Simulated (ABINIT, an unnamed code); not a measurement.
# Quasiparticle gap of CaH2O2 (C2) in ABINIT, part 2 of 3

Aim: the G0W0 gap of CaH2O2 (C2) on LDA, step by step.

ABINIT 10.8.3; LDA and many-body steps on it, plane waves. Known limits of the many-body steps: not at the basis limit; coarse k mesh.

So far. Step 2 (Ground state): The gap is indirect, with the least direct gap 0.05 eV higher.

**3. Bands along the symmetry lines**

Level of this step: DFT, LDA, plane waves, norm-conserving pseudopotentials (ABINIT).

The cheap functional maps the bands first; the places of the edges decide which points the dearer methods must see.

run.abi reads:

```
acell 3*1.0 Angstrom
rprim 
  3.158491000000 -1.795717000000 0.000000000000
  3.158491000000 1.795717000000 -0.000000000000
  -0.632559000000 -0.000000000000 4.971124000000
ntypat 3
znucl 20 1 8
natom 5
typat 1 2 2 3 3
xred 
  0.945035000000 0.054965000000 0.000000000000
  0.146910000000 0.430865000000 0.583473000000
  0.569135000000 0.853090000000 0.416527000000
  0.254064000000 0.361237000000 0.769702000000
  0.638763000000 0.745936000000 0.230298000000
pp_dirpath "pseudos"
pseudos "Ca.upf, H.upf, O.upf"
ecut 36
iscf -2
irdden 1
kptopt 0
nkpt 76
kpt 
  0.00000000 0.00000000 0.00000000
  -0.04151460 0.04151460 0.00000000
  -0.08302921 0.08302921 0.00000000
  -0.12454381 0.12454381 0.00000000
  -0.16605841 0.16605841 0.00000000
  -0.20757302 0.20757302 0.00000000
  -0.24908762 0.24908762 0.00000000
  -0.29060223 0.29060223 0.00000000
  -0.33211683 0.33211683 0.00000000
  -0.66788317 -0.33211683 0.00000000
  -0.64689777 -0.35310223 0.00000000
  -0.62591238 -0.37408762 0.00000000
  -0.60492698 -0.39507302 0.00000000
  -0.58394159 -0.41605841 0.00000000
  -0.56295619 -0.43704381 0.00000000
  -0.54197079 -0.45802921 0.00000000
  -0.52098540 -0.47901460 0.00000000
  -0.50000000 -0.50000000 0.00000000
  -0.43750000 -0.43750000 0.00000000
  -0.37500000 -0.37500000 0.00000000
  -0.31250000 -0.31250000 0.00000000
  -0.25000000 -0.25000000 0.00000000
  -0.18750000 -0.18750000 0.00000000
  -0.12500000 -0.12500000 0.00000000
  -0.06250000 -0.06250000 0.00000000
  0.00000000 0.00000000 0.00000000
  -0.06250000 -0.06250000 0.06250000
  -0.12500000 -0.12500000 0.12500000
  -0.18750000 -0.18750000 0.18750000
  -0.25000000 -0.25000000 0.25000000
  -0.31250000 -0.31250000 0.31250000
  -0.37500000 -0.37500000 0.37500000
  -0.43750000 -0.43750000 0.43750000
  -0.50000000 -0.50000000 0.50000000
  -0.52261870 -0.47738130 0.50000000
  -0.54523741 -0.45476259 0.50000000
  -0.56785611 -0.43214389 0.50000000
  -0.59047481 -0.40952519 0.50000000
  -0.61309352 -0.38690648 0.50000000
  -0.63571222 -0.36428778 0.50000000
  -0.65833093 -0.34166907 0.50000000
  -0.68094963 -0.31905037 0.50000000
  -0.31905037 0.31905037 0.50000000
  -0.27916907 0.27916907 0.50000000
  -0.23928778 0.23928778 0.50000000
  -0.19940648 0.19940648 0.50000000
  -0.15952519 0.15952519 0.50000000
  -0.11964389 0.11964389 0.50000000
  -0.07976259 0.07976259 0.50000000
  -0.03988130 0.03988130 0.50000000
  0.00000000 0.00000000 0.50000000
  0.00000000 0.00000000 0.43750000
  0.00000000 0.00000000 0.37500000
  0.00000000 0.00000000 0.31250000
  0.00000000 0.00000000 0.25000000
  0.00000000 0.00000000 0.18750000
  0.00000000 0.00000000 0.12500000
  0.00000000 0.00000000 0.06250000
  0.00000000 0.00000000 0.00000000
  -0.50000000 0.00000000 0.50000000
  -0.43750000 0.00000000 0.43750000
  -0.37500000 0.00000000 0.37500000
  -0.31250000 0.00000000 0.31250000
  -0.25000000 0.00000000 0.25000000
  -0.18750000 0.00000000 0.18750000
  -0.12500000 0.00000000 0.12500000
  -0.06250000 0.00000000 0.06250000
  0.00000000 0.00000000 0.00000000
  -0.06250000 0.00000000 0.00000000
  -0.12500000 0.00000000 0.00000000
  -0.18750000 0.00000000 0.00000000
  -0.25000000 0.00000000 0.00000000
  -0.31250000 0.00000000 0.00000000
  -0.37500000 0.00000000 0.00000000
  -0.43750000 0.00000000 0.00000000
  -0.50000000 0.00000000 0.00000000
istwfk *1
nband 19
nbdbuf 2
tolwfr 1e-08
nstep 40
prtwf 0
prtvol 0
indata_prefix "in"
outdata_prefix "out"
tmpdata_prefix "tmp"
```

Started as:

```bash
> OMP_NUM_THREADS=1 mpirun -n 4 abinit run.abi > log
```

Numbers of over 12 decimals in the logs are rounded to 6 here.

Log:

```text
.Version 10.8.3 of ABINIT. v10.8.2 released Aug 2026.

 Symmetries : space group C2 (#  5); Bravais mC (1-face-center monocl.)
[... echo of the input left out ...]
== DATASET  1 ==================================================================
-   mpi_nproc: 4, omp_nthreads: 1 (-1 if OMP is not activated)

--- !DatasetInfo
iteration_state: {dtset: 1, }
dimensions: {natom: 5, nkpt: 76, mband: 19, nsppol: 1, nspinor: 1, nspden: 1, mpw: 3966, }
cutoff_energies: {ecut:  36.0, pawecutdg:  -1.0, }
electrons: {nelect:   2.40000000E+01, charge:   0.00000000E+00, occopt:   1.00000000E+00, tsmear:   1.00000000E-02, }

 Real(R)+Recip(G) space primitive vectors, cartesian coordinates (Bohr,Bohr^-1):
 R(1)=  5.9686830 -3.3934133  0.0000000  G(1)=  0.0837706 -0.1473443  0.0106595
 R(2)=  5.9686830  3.3934133  0.0000000  G(2)=  0.0837706  0.1473443  0.0106595
 R(3)= -1.1953633  0.0000000  9.3940629  G(3)=  0.0000000  0.0000000  0.1064502
 Unit cell volume ucvol=  3.8053861E+02 bohr^3
 Angles (23,13,12)=  9.62999696E+01  9.62999696E+01  5.92396100E+01 degrees

 getcut: wavevector=  0.0000  0.0000  0.0000  ngfft=  40  40  54
         ecut(hartree)=     36.000   => boxcut(ratio)=   2.11131

--- Pseudopotential description ------------------------------------------------
- Ca Generated using ONCVPSP code by D. R. Hamann
- 20.00000  10.00000  180309                  znucl, zion, pspdat
12 -1012 2 -1 1724                            pspcod,pspxc,lmax,lloc,mmax
     nproj     2     2     2
  pspatm : epsatm=   12.51424511
         --- l  ekb(1:nproj) -->
             0   10.026170    0.975458
             1    2.942990    0.445396
             2   -3.490458   -1.115963
 pspatm: atomic psp has been read  and splines computed

- H Generated using ONCVPSP code by D. R. Hamann
-  1.00000   1.00000  180309                  znucl, zion, pspdat
12 -1012 1 -1 1180                            pspcod,pspxc,lmax,lloc,mmax
     nproj     2     1     0
  pspatm : epsatm=    0.35439867
         --- l  ekb(1:nproj) -->
[...]
1   -0.275071
 pspatm: atomic psp has been read  and splines computed

- O Generated using ONCVPSP code by D. R. Hamann
-  8.00000   6.00000  201201                  znucl, zion, pspdat
12 -1012 2 -1 926                             pspcod,pspxc,lmax,lloc,mmax
     nproj     2     2     1
  pspatm : epsatm=    6.27558587
         --- l  ekb(1:nproj) -->
[...]
2   -1.033686
 pspatm: atomic psp has been read  and splines computed

--------------------------------------------------------------------------------

================================================================================
 prteigrs : about to open file out_EIG
 Non-SCF case, kpt    1 (  0.00000  0.00000  0.00000), residuals and eigenvalues=
  3.40E-09  2.03E-09  2.14E-09  4.86E-09  2.31E-09  4.28E-09  5.53E-09  3.77E-09
[...]
3.9000E-01
[...]
Non-SCF case, kpt   75 ( -0.43750  0.00000  0.00000), residuals and eigenvalues=
[...]
4.0667E-01
 Non-SCF case, kpt   76 ( -0.50000  0.00000  0.00000), residuals and eigenvalues=
[...]
-1.4237E-01 -1.3941E-01 -4.7669E-02 -1.9041E-02 -8.8469E-03 -3.6307E-03
  2.3880E-01  2.7677E-01  3.0113E-01  3.4338E-01  3.5416E-01  3.8483E-01
  4.0936E-01

--- !ResultsGS
iteration_state: {dtset: 1, }
comment   : Summary of ground state results
lattice_vectors:
- [  5.9686830,  -3.3934133,   0.0000000, ]
- [  5.9686830,   3.3934133,  -0.0000000, ]
- [ -1.1953633,  -0.0000000,   9.3940629, ]
lattice_lengths: [   6.86589,    6.86589,    9.46981, ]
lattice_angles: [ 96.300,  96.300,  59.240, ] # degrees, (23, 13, 12)
lattice_volume:   3.8053861E+02
convergence: {deltae:  0.000E+00, res2:  0.000E+00, residm:  9.963E-09, diffor:  0.000E+00, }
etotal    :  -7.30302069E+01
entropy   :   0.00000000E+00
fermie    :   1.58557734E-02
cartesian_stress_tensor: null
pressure_GPa: null
xred      :
- [  9.4504E-01,   5.4965E-02,   0.0000E+00, Ca]
- [  1.4691E-01,   4.3087E-01,   5.8347E-01,  H]
- [  5.6914E-01,   8.5309E-01,   4.1653E-01,  H]
- [  2.5406E-01,   3.6124E-01,   7.6970E-01,  O]
- [  6.3876E-01,   7.4594E-01,   2.3030E-01,  O]
cartesian_forces: null
force_length_stats: {min: null, max: null, mean: null, }

 Integrated electronic density in atomic spheres:
 ------------------------------------------------
 Atom  Sphere_radius  Integrated_density
[...]
================================================================================

 ----iterations are completed or convergence reached----

 Mean square residual over all n,k,spin=   54.786E-10; max=  99.630E-10
 reduced coordinates (array xred) for    5 atoms
[...]
cartesian coordinates (angstrom) at end:
    1      3.158491    -1.598314     0.000000
    2      1.455816     0.509903     2.900517
    3      4.228607     0.509903     2.070607
    4      1.456541     0.192452     3.826284
    5      4.227882     0.192452     1.144840
 length scales=  1.889726125908  1.889726125908  1.889726125908 bohr
              =  1.000000000000  1.000000000000  1.000000000000 angstroms
 prteigrs : about to open file out_EIG
 Eigenvalues (hartree) for nkpt=  76  k points:
 kpt#   1, nband= 19, wtk=  1.00000, kpt=  0.0000  0.0000  0.0000 (reduced coord)
[...]
kpt#   2, nband= 19, wtk=  1.00000, kpt= -0.0415  0.0415  0.0000 (reduced coord)
[...]
kpt#   3, nband= 19, wtk=  1.00000, kpt= -0.0830  0.0830  0.0000 (reduced coord)
[...]
kpt#  75, nband= 19, wtk=  1.00000, kpt= -0.4375  0.0000  0.0000 (reduced coord)
[...]
0.35942    0.38396    0.40667
 kpt#  76, nband= 19, wtk=  1.00000, kpt= -0.5000  0.0000  0.0000 (reduced coord)
  -1.33127   -0.66976   -0.64625   -0.64265   -0.59022   -0.56698   -0.14237   -0.13941
  -0.04767   -0.01904   -0.00885   -0.00363    0.23880    0.27677    0.30113    0.34338
   0.35416    0.38483    0.40936

== END DATASET(S) ==============================================================
================================================================================

 -outvars: echo values of variables after computation  --------
            nband          19
             nkpt          76
          spgroup           5
 [... the other variables as echoed above ...]

 Calculation completed.
```

This step gave:

```
gap                        : 3.933 eV
k of the valence top       : 0, 0, 0.5
k of the conduction bottom : 0, 0, 0
least direct gap           : 3.987 eV
```

The gap is 3.933 eV, as in the run before at this level.

Electronic bands along the path, in eV, zero at the top of the highest filled band:

```csv
point,band 9,band 10,band 11,band 12,band 13,band 14,band 15,band 16
Γ,-0.97,-0.93,-0.08,-0.05,3.93,7.48,7.71,7.82
halfway,-1.20,-1.00,-0.87,-0.31,5.65,6.96,7.28,8.60
C,-1.44,-1.21,-1.10,-0.25,6.58,7.11,7.22,8.73
jump to C2,-1.44,-1.21,-1.10,-0.25,6.58,7.11,7.22,8.73
halfway,-1.77,-0.95,-0.84,-0.30,6.19,7.07,7.08,8.84
Y2,-1.92,-0.64,-0.62,-0.60,5.84,7.10,7.16,8.95
halfway,-1.19,-0.91,-0.67,-0.26,5.29,6.65,7.37,8.33
Γ,-0.97,-0.93,-0.08,-0.05,3.93,7.48,7.71,7.82
halfway,-1.12,-0.90,-0.64,-0.21,5.36,7.01,7.63,8.27
M2,-1.29,-1.18,-0.76,-0.33,6.55,7.50,8.28,8.30
halfway,-1.21,-1.19,-0.73,-0.61,7.00,7.75,8.22,8.30
D,-1.10,-1.08,-0.87,-0.66,7.51,7.57,7.93,8.43
jump to D2,-1.10,-1.08,-0.87,-0.66,7.51,7.57,7.93,8.43
halfway,-0.98,-0.70,-0.67,-0.38,6.06,7.08,7.34,8.31
A,-1.03,-0.93,-0.34,0.00,5.45,7.04,7.61,7.72
halfway,-1.00,-0.96,-0.18,-0.04,4.56,7.37,7.63,7.77
Γ,-0.97,-0.93,-0.08,-0.05,3.93,7.48,7.71,7.82
jump to L2,-1.27,-0.88,-0.72,-0.37,6.53,7.33,7.79,8.77
halfway,-1.05,-0.85,-0.75,-0.32,5.60,6.79,7.97,8.25
Γ,-0.97,-0.93,-0.08,-0.05,3.93,7.48,7.71,7.82
halfway,-1.10,-0.95,-0.79,-0.29,5.32,6.80,7.58,8.26
V2,-1.73,-0.95,-0.67,-0.53,6.07,7.10,7.76,8.91
```

**4. Empty states on the mesh, 4×4×2 mesh, 43 bands**

The sums over transitions need many empty states on a uniform mesh; this step solves for them.

run.abi reads:

```
acell 3*1.0 Angstrom
rprim 
  3.158491000000 -1.795717000000 0.000000000000
  3.158491000000 1.795717000000 -0.000000000000
  -0.632559000000 -0.000000000000 4.971124000000
ntypat 3
znucl 20 1 8
natom 5
typat 1 2 2 3 3
xred 
  0.945035000000 0.054965000000 0.000000000000
  0.146910000000 0.430865000000 0.583473000000
  0.569135000000 0.853090000000 0.416527000000
  0.254064000000 0.361237000000 0.769702000000
  0.638763000000 0.745936000000 0.230298000000
pp_dirpath "pseudos"
pseudos "Ca.upf, H.upf, O.upf"
ecut 36
ngkpt 4 4 2
nshiftk 1
shiftk 0 0 0
kptopt 1
chksymbreak 0
iscf -2
irdden 1
istwfk *1
nband 43
nbdbuf 4
tolwfr 1e-09
nstep 60
prtvol 0
indata_prefix "in"
outdata_prefix "out"
tmpdata_prefix "tmp"
```

Log:

```text
.Version 10.8.3 of ABINIT. v10.8.2 released Aug 2026.

 Symmetries : space group C2 (#  5); Bravais mC (1-face-center monocl.)
[... echo of the input left out ...]
== DATASET  1 ==================================================================
-   mpi_nproc: 4, omp_nthreads: 1 (-1 if OMP is not activated)

--- !DatasetInfo
iteration_state: {dtset: 1, }
dimensions: {natom: 5, nkpt: 14, mband: 43, nsppol: 1, nspinor: 1, nspden: 1, mpw: 3966, }
cutoff_energies: {ecut:  36.0, pawecutdg:  -1.0, }
electrons: {nelect:   2.40000000E+01, charge:   0.00000000E+00, occopt:   1.00000000E+00, tsmear:   1.00000000E-02, }

 Real(R)+Recip(G) space primitive vectors, cartesian coordinates (Bohr,Bohr^-1):
 R(1)=  5.9686830 -3.3934133  0.0000000  G(1)=  0.0837706 -0.1473443  0.0106595
 R(2)=  5.9686830  3.3934133  0.0000000  G(2)=  0.0837706  0.1473443  0.0106595
 R(3)= -1.1953633  0.0000000  9.3940629  G(3)=  0.0000000  0.0000000  0.1064502
 Unit cell volume ucvol=  3.8053861E+02 bohr^3
 Angles (23,13,12)=  9.62999696E+01  9.62999696E+01  5.92396100E+01 degrees

 getcut: wavevector=  0.0000  0.0000  0.0000  ngfft=  40  40  54
         ecut(hartree)=     36.000   => boxcut(ratio)=   2.11131

--- Pseudopotential description ------------------------------------------------
- Ca Generated using ONCVPSP code by D. R. Hamann
- 20.00000  10.00000  180309                  znucl, zion, pspdat
12 -1012 2 -1 1724                            pspcod,pspxc,lmax,lloc,mmax
     nproj     2     2     2
  pspatm : epsatm=   12.51424511
         --- l  ekb(1:nproj) -->
             0   10.026170    0.975458
             1    2.942990    0.445396
             2   -3.490458   -1.115963
 pspatm: atomic psp has been read  and splines computed

- H Generated using ONCVPSP code by D. R. Hamann
-  1.00000   1.00000  180309                  znucl, zion, pspdat
12 -1012 1 -1 1180                            pspcod,pspxc,lmax,lloc,mmax
     nproj     2     1     0
  pspatm : epsatm=    0.35439867
         --- l  ekb(1:nproj) -->
[...]
1   -0.275071
 pspatm: atomic psp has been read  and splines computed

- O Generated using ONCVPSP code by D. R. Hamann
-  8.00000   6.00000  201201                  znucl, zion, pspdat
12 -1012 2 -1 926                             pspcod,pspxc,lmax,lloc,mmax
     nproj     2     2     1
  pspatm : epsatm=    6.27558587
         --- l  ekb(1:nproj) -->
[...]
2   -1.033686
 pspatm: atomic psp has been read  and splines computed

--------------------------------------------------------------------------------

================================================================================
 prteigrs : about to open file out_EIG
 Non-SCF case, kpt    1 (  0.00000  0.00000  0.00000), residuals and eigenvalues=
  2.94E-10  8.61E-10  1.65E-10  6.02E-10  8.36E-10  4.12E-10  5.27E-10  2.16E-10
  2.93E-10  2.60E-10  5.28E-10  4.72E-10  2.40E-10  4.82E-10  6.66E-10  5.58E-10
  2.06E-10  4.08E-10  3.39E-10  2.48E-10  2.40E-10  1.19E-10  1.24E-10  9.66E-10
[...]
-1.3327E+00 -6.6068E-01 -6.3972E-01 -6.3966E-01 -6.0512E-01 -5.6371E-01
 -1.7938E-01 -1.0903E-01 -1.9616E-02 -1.8206E-02  1.3050E-02  1.3865E-02
  1.6039E-01  2.9081E-01  2.9932E-01  3.0308E-01  3.2950E-01  3.6480E-01
  3.7061E-01  4.6606E-01  5.5112E-01  5.8137E-01  5.9177E-01  6.1384E-01
  6.7262E-01  6.9432E-01  7.4473E-01  7.9549E-01  8.1395E-01  8.2087E-01
  8.7019E-01  8.9490E-01  9.7456E-01  9.8796E-01  9.9538E-01  1.0334E+00
  1.0336E+00  1.0930E+00  1.1464E+00  1.1557E+00  1.2026E+00  1.2939E+00
  1.3308E+00
 prteigrs : prtvol=0 or 1, do not print more k-points.

--- !ResultsGS
iteration_state: {dtset: 1, }
comment   : Summary of ground state results
lattice_vectors:
- [  5.9686830,  -3.3934133,   0.0000000, ]
- [  5.9686830,   3.3934133,  -0.0000000, ]
- [ -1.1953633,  -0.0000000,   9.3940629, ]
lattice_lengths: [   6.86589,    6.86589,    9.46981, ]
lattice_angles: [ 96.300,  96.300,  59.240, ] # degrees, (23, 13, 12)
lattice_volume:   3.8053861E+02
convergence: {deltae:  0.000E+00, res2:  0.000E+00, residm:  9.953E-10, diffor:  0.000E+00, }
etotal    :  -7.30302069E+01
entropy   :   0.00000000E+00
fermie    :   1.58557734E-02
cartesian_stress_tensor: null
pressure_GPa: null
xred      :
- [  9.4504E-01,   5.4965E-02,   0.0000E+00, Ca]
- [  1.4691E-01,   4.3087E-01,   5.8347E-01,  H]
- [  5.6914E-01,   8.5309E-01,   4.1653E-01,  H]
- [  2.5406E-01,   3.6124E-01,   7.6970E-01,  O]
- [  6.3876E-01,   7.4594E-01,   2.3030E-01,  O]
cartesian_forces: null
force_length_stats: {min: null, max: null, mean: null, }

 Integrated electronic density in atomic spheres:
 ------------------------------------------------
 Atom  Sphere_radius  Integrated_density
[...]
================================================================================

 ----iterations are completed or convergence reached----

 Mean square residual over all n,k,spin=   46.939E-11; max=  99.527E-11
 reduced coordinates (array xred) for    5 atoms
[...]
0.638763000000      0.745936000000      0.230298000000

 cartesian coordinates (angstrom) at end:
    1      3.158491    -1.598314     0.000000
    2      1.455816     0.509903     2.900517
    3      4.228607     0.509903     2.070607
    4      1.456541     0.192452     3.826284
    5      4.227882     0.192452     1.144840
 length scales=  1.889726125908  1.889726125908  1.889726125908 bohr
              =  1.000000000000  1.000000000000  1.000000000000 angstroms
 prteigrs : about to open file out_EIG
 Eigenvalues (hartree) for nkpt=  14  k points:
 kpt#   1, nband= 43, wtk=  0.03125, kpt=  0.0000  0.0000  0.0000 (reduced coord)
[...]
0.67262    0.69432    0.74473    0.79549    0.81395    0.82087    0.87019    0.89490
   0.97456    0.98796    0.99538    1.03339    1.03364    1.09302    1.14636    1.15565
   1.20255    1.29392    1.33079
 prteigrs : prtvol=0 or 1, do not print more k-points.

== END DATASET(S) ==============================================================
================================================================================

 -outvars: echo values of variables after computation  --------
            nband          43
             nkpt          14
          spgroup           5
 [... the other variables as echoed above ...]

 Calculation completed.
```

This step gave:

```
gap                                                           : 3.933 eV
k of the valence top                                          : 0, 0, 0.5
k of the conduction bottom                                    : 0, 0, 0
least direct gap                                              : 3.987 eV
k points computed                                             : 14
lowest point of the top converged band, above the valence top : 30.02 eV
```

On this mesh the gap is 3.933 eV.

(Part 2 of 3 ends here.)

[Paths, hosts, dates, memory and timing lines, banners, echoed tables and standing remarks are left out of the program output.]

[Logs are printed without paths, hosts, clocks, repeated set-up lines and the standing remarks that a program may print on its own settings, such as how far it seeks lower states.]

[Runs of the session that timed out or met a known fault of the program may be left out.]

[Hosts, paths, dates, database ids (printed as entryN), source tags and the programs' standing remarks are cut or masked in the printed files.]

[G0W0 gaps are taken among the corrected bands and points alone; a level outside them can change the order at an edge.]

[Where the unnamed code stands beside ABINIT at settings called matched, ABINIT's density can come from a denser mesh and the files from another edition; pairs whose starting gaps differed by over 0.03 eV were left out, so agreement reads better than it is.]
